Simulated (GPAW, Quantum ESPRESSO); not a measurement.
# NiSe (Sederholmite, P6_3/mmc): the Ni K absorption edge

Aim: the Ni K edge of NiSe (Sederholmite, P6_3/mmc) by two routes, a Lanczos recursion (XSpectra) and a sum over empty bands (GPAW), to see which features are robust.

Calculated with Quantum ESPRESSO 7.5; core-hole supercells, plane-wave PAW LDA (first program; GPAW 26.7.0 follows as the second).

### Step 1. Set-up

Symmetry: P6_3/mmc, No. 194, hexagonal system. Conventional cell: a = 3.661 Å, b = 3.661 Å, c = 5.356 Å, α = 90.00°, β = 90.00°, γ = 120.00°. Nearest to Se lie 6 Ni at 2.50 Å. Nearest to Ni lie 6 Se at 2.50 Å and 2 Ni at 2.68 Å. Farther neighbours and most contacts between anions are not listed.

### Step 2. The field without a hole (Quantum ESPRESSO)

The ground state comes first: it tells whether the system has a gap, which decides how the excited electron is treated.

File scf.in:

```
&control
   calculation='scf', prefix='x', pseudo_dir='../pp', outdir='tmp', tprnfor=.true.
/
&system
   ibrav=0, nat=4, ntyp=3, nbnd=20
   ecutwfc=47, ecutrho=270
   occupations='smearing', smearing='mv', degauss=0.015
   nspin=2
   starting_magnetization(2)=0.20
   starting_magnetization(3)=-0.20
/
&electrons
   conv_thr=4.0e-08, electron_maxstep=120
   mixing_beta=0.3, mixing_mode='local-TF'
/
ATOMIC_SPECIES
Se 1.0 Se.lda-n-kjpaw.UPF
Ni3 1.0 Ni.lda-n-kjpaw.UPF
Ni2 1.0 Ni.lda-n-kjpaw.UPF
CELL_PARAMETERS angstrom
  3.66130000 0.00000000 0.00000000
  -1.83065000 3.17077881 0.00000000
  0.00000000 0.00000000 5.35620000
ATOMIC_POSITIONS crystal
Se   0.66666667 0.33333333 0.75000000
Se   0.33333333 0.66666667 0.25000000
Ni3  0.00000000 0.00000000 0.50000000
Ni2  0.00000000 0.00000000 0.00000000
K_POINTS automatic
8 8 5 0 0 0
```

File Se.lda-n-kjpaw.ld1.in:

```
&input
   title='Se', zed=34., rel=1, iswitch=3, dft='PZ',
   config='[Ar] 4s2 4p4 3d10 4d-1'
/
&inputp
   file_pseudopw='Se.lda-n-kjpaw.UPF', author='',
   lpaw=.true.,
   pseudotype=3,
   lloc=2,
   which_augfun='PSQ',
   rmatch_augfun_nc=.true.,
   nlcc=.true.,
   new_core_ps=.true.,
   rcore=1.8,
   tm=.true.,
   lgipaw_reconstruction=.true., use_paw_as_gipaw=.true.
/
5
4S  1  0  2.00  0.00  1.50  1.90  0.0
4S  1  0  0.00  0.30  1.50  1.90  0.0
4P  2  1  4.00  0.00  1.50  1.90  0.0
4P  2  1  0.00  0.30  1.50  1.90  0.0
4D  3  2 -2.00  0.50  1.90  1.90  0.0
```

File Ni.lda-n-kjpaw.ld1.in:

```
&input
   title='Ni', zed=28., rel=1, iswitch=3, dft='PZ',
   config='[Ar] 4s2 4p0 3d8'
/
&inputp
   file_pseudopw='Ni.lda-n-kjpaw.UPF', author='',
   lpaw=.true.,
   pseudotype=3,
   lloc=-1,
   rcloc=2.1,
   which_augfun='PSQ',
   rmatch_augfun_nc=.true.,
   nlcc=.true.,
   new_core_ps=.true.,
   rcore=1.0,
   tm=.true.,
   lgipaw_reconstruction=.true., use_paw_as_gipaw=.true.
/
6
4S 1 0 2.00  0.00  1.30  2.20  0.0
4S 1 0 0.00  6.30  1.30  2.20  0.0
4P 2 1 0.00  0.00  1.30  2.20  0.0
4P 2 1 0.00  6.50  1.30  2.20  0.0
3D 3 2 8.00  0.00  1.30  1.80  0.0
3D 3 2 0.00 -0.40  1.30  1.80  0.0
```

Run with:

```
$ OMP_NUM_THREADS=1 mpirun --oversubscribe --bind-to none -np 4 pw.x -nk 4 -in scf.in > scf.out
```

The log of the run:

```text
     [... banner and references ...]
using ibrav=0 with symmetry is DISCOURAGED, use correct ibrav instead

     G-vector sticks info
     --------------------

     Using Slab Decomposition

     bravais-lattice index     =            0
     lattice parameter (alat)  =       6.9189  a.u.
     unit-cell volume          =     419.6185 (a.u.)^3
     number of atoms/cell      =            4
     number of atomic types    =            3
     number of electrons       =        32.00
     number of Kohn-Sham states=           20
     kinetic-energy cutoff     =      47.0000  Ry
     charge density cutoff     =     270.0000  Ry
     scf convergence threshold =      4.0E-08
     mixing beta               =       0.3000
     number of iterations used =            8  local-TF  mixing
     Exchange-correlation= SLA  PZ   NOGX NOGC
                           (   1   1   0   0   0   0   0)

     celldm(1)=   6.918854  celldm(2)=   0.000000  celldm(3)=   0.000000
     celldm(4)=   0.000000  celldm(5)=   0.000000  celldm(6)=   0.000000

     crystal axes: (cart. coord. in units of alat)
               a(1) = (   1.000000   0.000000   0.000000 )
               a(2) = (  -0.500000   0.866025   0.000000 )
               a(3) = (   0.000000   0.000000   1.462923 )

     reciprocal axes: (cart. coord. in units 2 pi/alat)
               b(1) = (  1.000000  0.577350 -0.000000 )
               b(2) = (  0.000000  1.154701  0.000000 )
               b(3) = (  0.000000 -0.000000  0.683563 )

     PseudoPot. #1 for Se:     Pseudo is Projector augmented-wave + core cor, Zval =  6.0

     PseudoPot. #2 for Ni:     Pseudo is Projector augmented-wave + core cor, Zval = 10.0

     PseudoPot. #3 for Ni:     Pseudo is Projector augmented-wave + core cor, Zval = 10.0

     atomic species   valence    mass     pseudopotential
     Se                6.00     1.00000     Se( 1.00)
     Ni3              10.00     1.00000     Ni( 1.00)
     Ni2              10.00     1.00000     Ni( 1.00)

     Starting magnetic structure
     atomic species   magnetization
     Se              0.000
     Ni3             0.200
     Ni2            -0.200

     12 Sym. Ops., with inversion, found

   Cartesian axes

     site n.     atom                  positions (alat units)
         1        Se     tau(   1) = (   0.5000000   0.2886751   1.0971923  )
         2        Se     tau(   2) = (  -0.0000000   0.5773503   0.3657308  )
         3        Ni3    tau(   3) = (   0.0000000   0.0000000   0.7314615  )
         4        Ni2    tau(   4) = (   0.0000000   0.0000000   0.0000000  )

     number of k points=    40  Marzari-Vanderbilt smearing, width (Ry)=  0.0150
                       cart. coord. in units 2pi/alat
        k(    1) = (   0.0000000   0.0000000   0.0000000), wk =   0.0031250
        k(    2) = (   0.0000000   0.0000000   0.1367126), wk =   0.0062500
        k(    3) = (   0.0000000   0.0000000   0.2734252), wk =   0.0062500
        k(    4) = (   0.0000000   0.1443376   0.0000000), wk =   0.0187500
        k(    5) = (   0.0000000   0.1443376   0.1367126), wk =   0.0187500
[...]
k(   38) = (  -0.1250000   0.3608439  -0.2734252), wk =   0.0375000
        k(   39) = (  -0.1250000   0.5051815  -0.1367126), wk =   0.0375000
        k(   40) = (  -0.1250000   0.5051815  -0.2734252), wk =   0.0375000

     Dense  grid:    31361 G-vectors     FFT dimensions: (  40,  40,  54)

     Smooth grid:    18237 G-vectors     FFT dimensions: (  32,  32,  45)

     Generating pointlists ...
     new r_m :   0.2819 (alat units)  1.9506 (a.u.) for type    1
     new r_m :   0.2819 (alat units)  1.9506 (a.u.) for type    2
     new r_m :   0.2819 (alat units)  1.9506 (a.u.) for type    3

     Initial potential from superposition of free atoms

     starting charge      31.9995, renormalised to      32.0000
[...]
11.7155  11.7155  13.6306  14.2252

          k = 0.0000 0.0000 0.2734 (  2272 PWs)   bands (ev):

    -4.7450  -4.0949   5.0522   6.3466   6.3466   6.6983   6.9389   6.9389
[...]
11.3237  11.3237  14.4919  14.9814

          k = 0.0000 0.1443 0.0000 (  2299 PWs)   bands (ev):

[...]
11.0317  11.7697  14.2366  14.5795

          k = 0.0000 0.1443 0.1367 (  2295 PWs)   bands (ev):

[...]
11.0438  11.6161  14.5831  14.9182

[...]
k = 0.0000-0.5774 0.0000 (  2282 PWs)   bands (ev):

[...]
k = 0.0000-0.5774 0.1367 (  2272 PWs)   bands (ev):

[...]
k = 0.0000-0.5774 0.2734 (  2272 PWs)   bands (ev):

[...]
k = 0.0000 0.1443-0.1367 (  2295 PWs)   bands (ev):

[...]
k = 0.0000 0.1443-0.2734 (  2299 PWs)   bands (ev):

[...]
k = 0.0000 0.2887-0.1367 (  2300 PWs)   bands (ev):

[...]
k = 0.0000 0.2887-0.2734 (  2285 PWs)   bands (ev):

[...]
k = 0.0000 0.4330-0.1367 (  2282 PWs)   bands (ev):

[...]
k =-0.1250 0.3608-0.1367 (  2287 PWs)   bands (ev):

[...]
k =-0.1250 0.3608-0.2734 (  2279 PWs)   bands (ev):

[...]
k =-0.1250 0.5052-0.1367 (  2280 PWs)   bands (ev):

[...]
k =-0.1250 0.5052-0.2734 (  2283 PWs)   bands (ev):

[...]
------ SPIN DOWN ----------

[...]
k = 0.0000-0.5774 0.0000 (  2282 PWs)   bands (ev):

[...]
k = 0.0000-0.5774 0.1367 (  2272 PWs)   bands (ev):

[...]
k = 0.0000-0.5774 0.2734 (  2272 PWs)   bands (ev):

[...]
k = 0.2500 0.5774 0.0000 (  2264 PWs)   bands (ev):

[...]
k = 0.2500 0.5774 0.1367 (  2268 PWs)   bands (ev):

[...]
k = 0.2500 0.5774 0.2734 (  2281 PWs)   bands (ev):

[...]
k = 0.0000 0.2887-0.2734 (  2285 PWs)   bands (ev):

[...]
k = 0.0000 0.4330-0.1367 (  2282 PWs)   bands (ev):

[...]
k = 0.0000 0.4330-0.2734 (  2290 PWs)   bands (ev):

[...]
k =-0.1250 0.3608-0.1367 (  2287 PWs)   bands (ev):

[...]
k =-0.1250 0.3608-0.2734 (  2279 PWs)   bands (ev):

[...]
10.4470  11.2330  14.6034  15.2180

          k =-0.1250 0.5052-0.1367 (  2280 PWs)   bands (ev):

[...]
7.9045   8.5885   8.6738   8.8136   8.8476   9.1023   9.1243   9.9042
    10.4793  11.2733  14.1535  15.2349

          k =-0.1250 0.5052-0.2734 (  2283 PWs)   bands (ev):

    -3.5198  -3.3313   3.3588   3.7536   5.6966   5.9517   6.6335   6.7406
     8.1937   8.5003   8.7320   8.7690   8.8033   8.9307   9.3614   9.8168
    10.6950  11.5334  13.8903  14.9062

     the Fermi energy is    10.2880 ev

!    total energy              =    -727.47165991 Ry
     total all-electron energy =    -15781.263521 Ry
     estimated scf accuracy    <          1.4E-09 Ry
     smearing contrib. (-TS)   =       0.00085531 Ry
     internal energy E=F+TS    =    -727.47251522 Ry

     The total energy is F=E-TS. E is the sum of the following terms:
     one-electron contribution =     -46.90131393 Ry
     hartree contribution      =      59.71589958 Ry
     xc contribution           =     -95.04341530 Ry
     ewald contribution        =    -157.66356655 Ry
     one-center paw contrib.   =    -487.58011900 Ry

     total magnetization       =    -0.00 Bohr mag/cell
     absolute magnetization    =     0.00 Bohr mag/cell

     convergence has been achieved in  14 iterations

     Forces acting on atoms (cartesian axes, Ry/au):

     atom    1 type  1   force =     0.00000000    0.00000000   -0.00000003
     atom    2 type  1   force =    -0.00000000    0.00000000    0.00000003
     atom    3 type  2   force =     0.00000000    0.00000000    0.00000000
     atom    4 type  3   force =     0.00000000    0.00000000    0.00000000

     Total force =     0.000000     Total SCF correction =     0.000004
     SCF correction compared to forces is large: reduce conv_thr to get better values

     XML data file, charge density, pseudopotentials, collected wavefunctions

=------------------------------------------------------------------------------=
   JOB DONE.
=------------------------------------------------------------------------------=
```

The job ended after 22 s (4 MPI ranks of Arm Neoverse V1, shared host; peak memory 0.12 GiB; 86 s of CPU time).

Absorbing atoms carry a label of their own (element plus a letter or digit), as the spectrum program needs them as separate species.

The mesh shows no gap, so the system is treated as a metal and the core electron is put at the Fermi level (neutral cell).

### Step 3. Spectrum without a core hole, Ni atom 3 (Quantum ESPRESSO)

This cheap baseline ignores the attraction of the hole: it shows the absorber's empty states as they are in the ground state.

The absorber has 6 Se at 2.50 Å (octahedral, site symmetry -3m).

File xspectra.in:

```
&input_xspectra
   calculation='xanes_dipole', edge='K'
   prefix='x', outdir='tmp', xiabs=2, xe0=10.288
   xonly_plot=.false., x_save_file='xanes.sav'
   xniter=3000, xcheck_conv=20, xerror=0.005
   xcoordcrys=.false., xepsilon(1)=1, xepsilon(2)=0, xepsilon(3)=0
/
&plot
   xnepoint=413, xemin=-10, xemax=45, terminator=.true., cut_occ_states=.true.
   xgamma=0.4
/
&pseudos
   filecore='../Ni.wfc'
/
&cut_occ
   cut_desmooth=0.1, cut_stepl=0.05, cut_stepu=0.05, cut_ierror=1e-5
/
7 7 5 0 0 0
```

Run with:

```
$ OMP_NUM_THREADS=1 mpirun --oversubscribe --bind-to none -np 4 xspectra.x -nk 4 -in xspectra.in > xspectra.out
```

The log of the run:

```text
     [... banner and references ...]
Reading input_file

     calculation: xanes_dipole

     xepsilon  [cartesian coordinates]:   1.000000   0.000000   0.000000

     xonly_plot: FALSE
        => complete calculation: Lanczos + spectrum plot

     filecore (core-wavefunction file): ../Ni.wfc

     main plot parameters:
        cut_occ_states: TRUE
        gamma_mode:  constant
        -> using xgamma [eV]:  0.40
        xemin [eV]: -10.00
        xemax [eV]:  45.00
        xnepoint:  413
        xe0 [eV]:  10.288000 (energy zero read in input file)

[...]
Results of STEP 1 successfully written in x_save_file
     x_save_file name:
     ->  xanes.sav
     x_save_file version:  2

     ... End STEP 1 ...

     ... Begin STEP 2 ...

     The spectrum is calculated using the following parameters:
        xe0 [eV]:   10.2880
        the occupied states are elimintate from the spectrum
        xemin [eV]: -10.00
        xemax [eV]:  45.00
        xnepoint:  413
        constant broadening parameter [eV]:    0.400
        Core level energy [eV]:  -8333.
         (from electron binding energy of neutral atoms in X-ray data booklet)

     Cross-section successfully written in xanes.dat

     ... End STEP 2 ...

                                END JOB XSpectra
```

It took 1.8 min on 4 MPI ranks; peak memory 0.09 GiB.

The core hole lives too briefly for so narrow a line (tabulated full width 1.4 eV). The run keeps xgamma small, and the tables are broadened afterwards: Lorentzian half width 0.72 eV up to 4 eV, rising linearly to 1.75 eV at 25 eV (not a setting of the program: the run's 0.4 eV curve was folded afterwards with a further Lorentzian).

The Ni K spectrum, Ni atom 3, no core hole (energy from the energy zero of the input (xe0, at the border of filled and empty states); intensity scaled to a mean of 1 over the first 20 eV; folded afterwards to Lorentzian half width 0.72 eV up to 4 eV, rising linearly to 1.75 eV at 25 eV; the points at xe0, where the cut of filled states can leave a spike, are interpolated; polarised curves are means over the symmetry-equivalent atoms):

```
E (eV)  isotropic  ε ⊥ c  ε ∥ c
  -2.0       0.07   0.08   0.07
  -1.4       0.09   0.09   0.09
  -0.8       0.12   0.12   0.11
  -0.2       0.17   0.18   0.15
   0.4       0.22   0.23   0.20
   1.0       0.22   0.22   0.20
   1.6       0.19   0.20   0.18
   2.2       0.20   0.20   0.20
   2.8       0.26   0.26   0.27
   3.4       0.36   0.35   0.37
   4.0       0.50   0.49   0.54
   4.6       0.62   0.59   0.68
   5.2       0.77   0.76   0.79
   5.8       0.96   0.97   0.94
   6.4       1.18   1.22   1.08
   7.0       1.35   1.40   1.26
   7.6       1.38   1.39   1.37
   8.2       1.34   1.34   1.33
   8.8       1.26   1.27   1.23
   9.4       1.18   1.19   1.17
  10.0       1.14   1.12   1.17
  10.6       1.11   1.09   1.13
  11.2       1.10   1.10   1.09
  11.8       1.16   1.18   1.11
  12.4       1.24   1.27   1.18
  13.0       1.27   1.30   1.22
  13.6       1.26   1.29   1.21
  14.2       1.25   1.27   1.19
  14.8       1.28   1.30   1.23
  15.4       1.33   1.35   1.29
  16.0       1.36   1.37   1.34
  16.6       1.34   1.33   1.36
  17.2       1.31   1.27   1.39
  17.8       1.28   1.22   1.41
  18.4       1.25   1.19   1.38
  19.0       1.24   1.19   1.34
  19.6       1.25   1.22   1.33
  20.2       1.28   1.24   1.35
  20.8       1.31   1.29   1.34
  21.4       1.31   1.31   1.30
  22.0       1.28   1.30   1.24
  22.6       1.25   1.27   1.20
  23.2       1.23   1.25   1.19
  23.8       1.23   1.25   1.20
  24.4       1.25   1.26   1.21
  25.0       1.26   1.27   1.24
  25.6       1.27   1.28   1.27
  26.2       1.27   1.27   1.28
  26.8       1.26   1.26   1.27
  27.4       1.24   1.24   1.24
  28.0       1.22   1.23   1.22
  28.6       1.21   1.22   1.20
  29.2       1.20   1.20   1.20
  29.8       1.19   1.18   1.21
  30.4       1.18   1.17   1.21
  31.0       1.18   1.17   1.21
  31.6       1.20   1.18   1.23
```

Main maxima below 30 eV (height): 0.5 eV (0.23), 7.4 eV (1.39), 13.1 eV (1.27), 16.0 eV (1.36), 21.2 eV (1.31) and 25.9 eV (1.28). A K edge sees empty p states, which here mix into the lowest empty bands, so that weight starts at the zero.

### Step 4. Reference energy of the supercell (Quantum ESPRESSO)

The photon energy needs a difference of total energies, so the cell and mesh of the coming hole run are first run without a hole.

File scf.in:

```
&control
   calculation='scf', prefix='x', pseudo_dir='../pp', outdir='tmp', tprnfor=.true.
/
&system
   ibrav=0, nat=12, ntyp=3, nbnd=59
   ecutwfc=47, ecutrho=270
   occupations='smearing', smearing='mv', degauss=0.015
   nspin=2
   starting_magnetization(2)=0.20
   starting_magnetization(3)=-0.20
/
&electrons
   conv_thr=1.2e-07, electron_maxstep=120
   mixing_beta=0.3, mixing_mode='local-TF'
/
ATOMIC_SPECIES
Se 1.0 Se.lda-n-kjpaw.UPF
Ni 1.0 Ni.lda-n-kjpaw.UPF
Ni2 1.0 Ni.lda-n-kjpaw.UPF
CELL_PARAMETERS angstrom
  -5.49195000 3.17077881 0.00000000
  -5.49195000 -3.17077881 0.00000000
  3.66130000 0.00000000 5.35620000
ATOMIC_POSITIONS crystal
Se   0.25000000 0.91666667 0.75000000
Se   0.58333333 0.25000000 0.75000000
Se   0.91666667 0.58333333 0.75000000
Se   0.41666667 0.75000000 0.25000000
Se   0.75000000 0.08333333 0.25000000
Se   0.08333333 0.41666667 0.25000000
Ni   0.16666667 0.16666667 0.50000000
Ni   0.50000000 0.50000000 0.50000000
Ni   0.83333333 0.83333333 0.50000000
Ni2  0.00000000 0.00000000 0.00000000
Ni2  0.33333333 0.33333333 0.00000000
Ni2  0.66666667 0.66666667 0.00000000
K_POINTS automatic
5 5 5 0 0 0
```

Run with:

```
$ OMP_NUM_THREADS=1 mpirun --oversubscribe --bind-to none -np 4 pw.x -nk 4 -in scf.in > scf.out
```

The log of the run:

```text
     [... banner and references ...]
[banner, memory and clock lines left out]
Found identity + (  0.3333  0.3333  0.0000) symmetry
     This is a supercell, fractional translations are disabled
     using ibrav=0 with symmetry is DISCOURAGED, use correct ibrav instead

     G-vector sticks info

     bravais-lattice index     =            0
     lattice parameter (alat)  =      11.9838  a.u.
[...]
atom    3 type  1   force =    -0.00000026    0.00000065    0.00000307
[...]
atom   11 type  3   force =     0.00000000    0.00000000    0.00000249
     atom   12 type  3   force =    -0.00000000    0.00000000   -0.00000249

     Total force =     0.000009     Total SCF correction =     0.000064
     SCF correction compared to forces is large: reduce conv_thr to get better values

     XML data file, charge density, pseudopotentials, collected wavefunctions
[key lines of the parts left out:]
!    total energy              =   -2182.41450787 Ry
total magnetization       =    -0.00 Bohr mag/cell
the Fermi energy is    10.2922 ev
convergence has been achieved in  15 iterations
```

Elapsed: 3.7 min, on 4 MPI ranks; peak memory 0.33 GiB; 15 min of CPU time.

Reference energy: -644145.079 eV with the cores included.

[end of part 1 of 4]

[Banner, clock and machine lines of the logs are left out without a mark of their own.]

[Logs are printed without paths, hosts, clocks, repeated set-up lines and the standing remarks that a program may print on its own settings, such as how far it seeks lower states.]

[Hosts, paths, dates, database ids (printed as entryN), source tags and the programs' standing remarks are cut or masked in the printed files.]

[Lists of maxima count a maximum above −3 eV only where it reaches 4 % of the highest in the window and stands out from its surroundings by 2 % of it (1.5 % where it reaches 55 %); shoulders and weaker maxima are passed over, and of the rest the first, up to two pre-edge ones and the few strongest are named.]
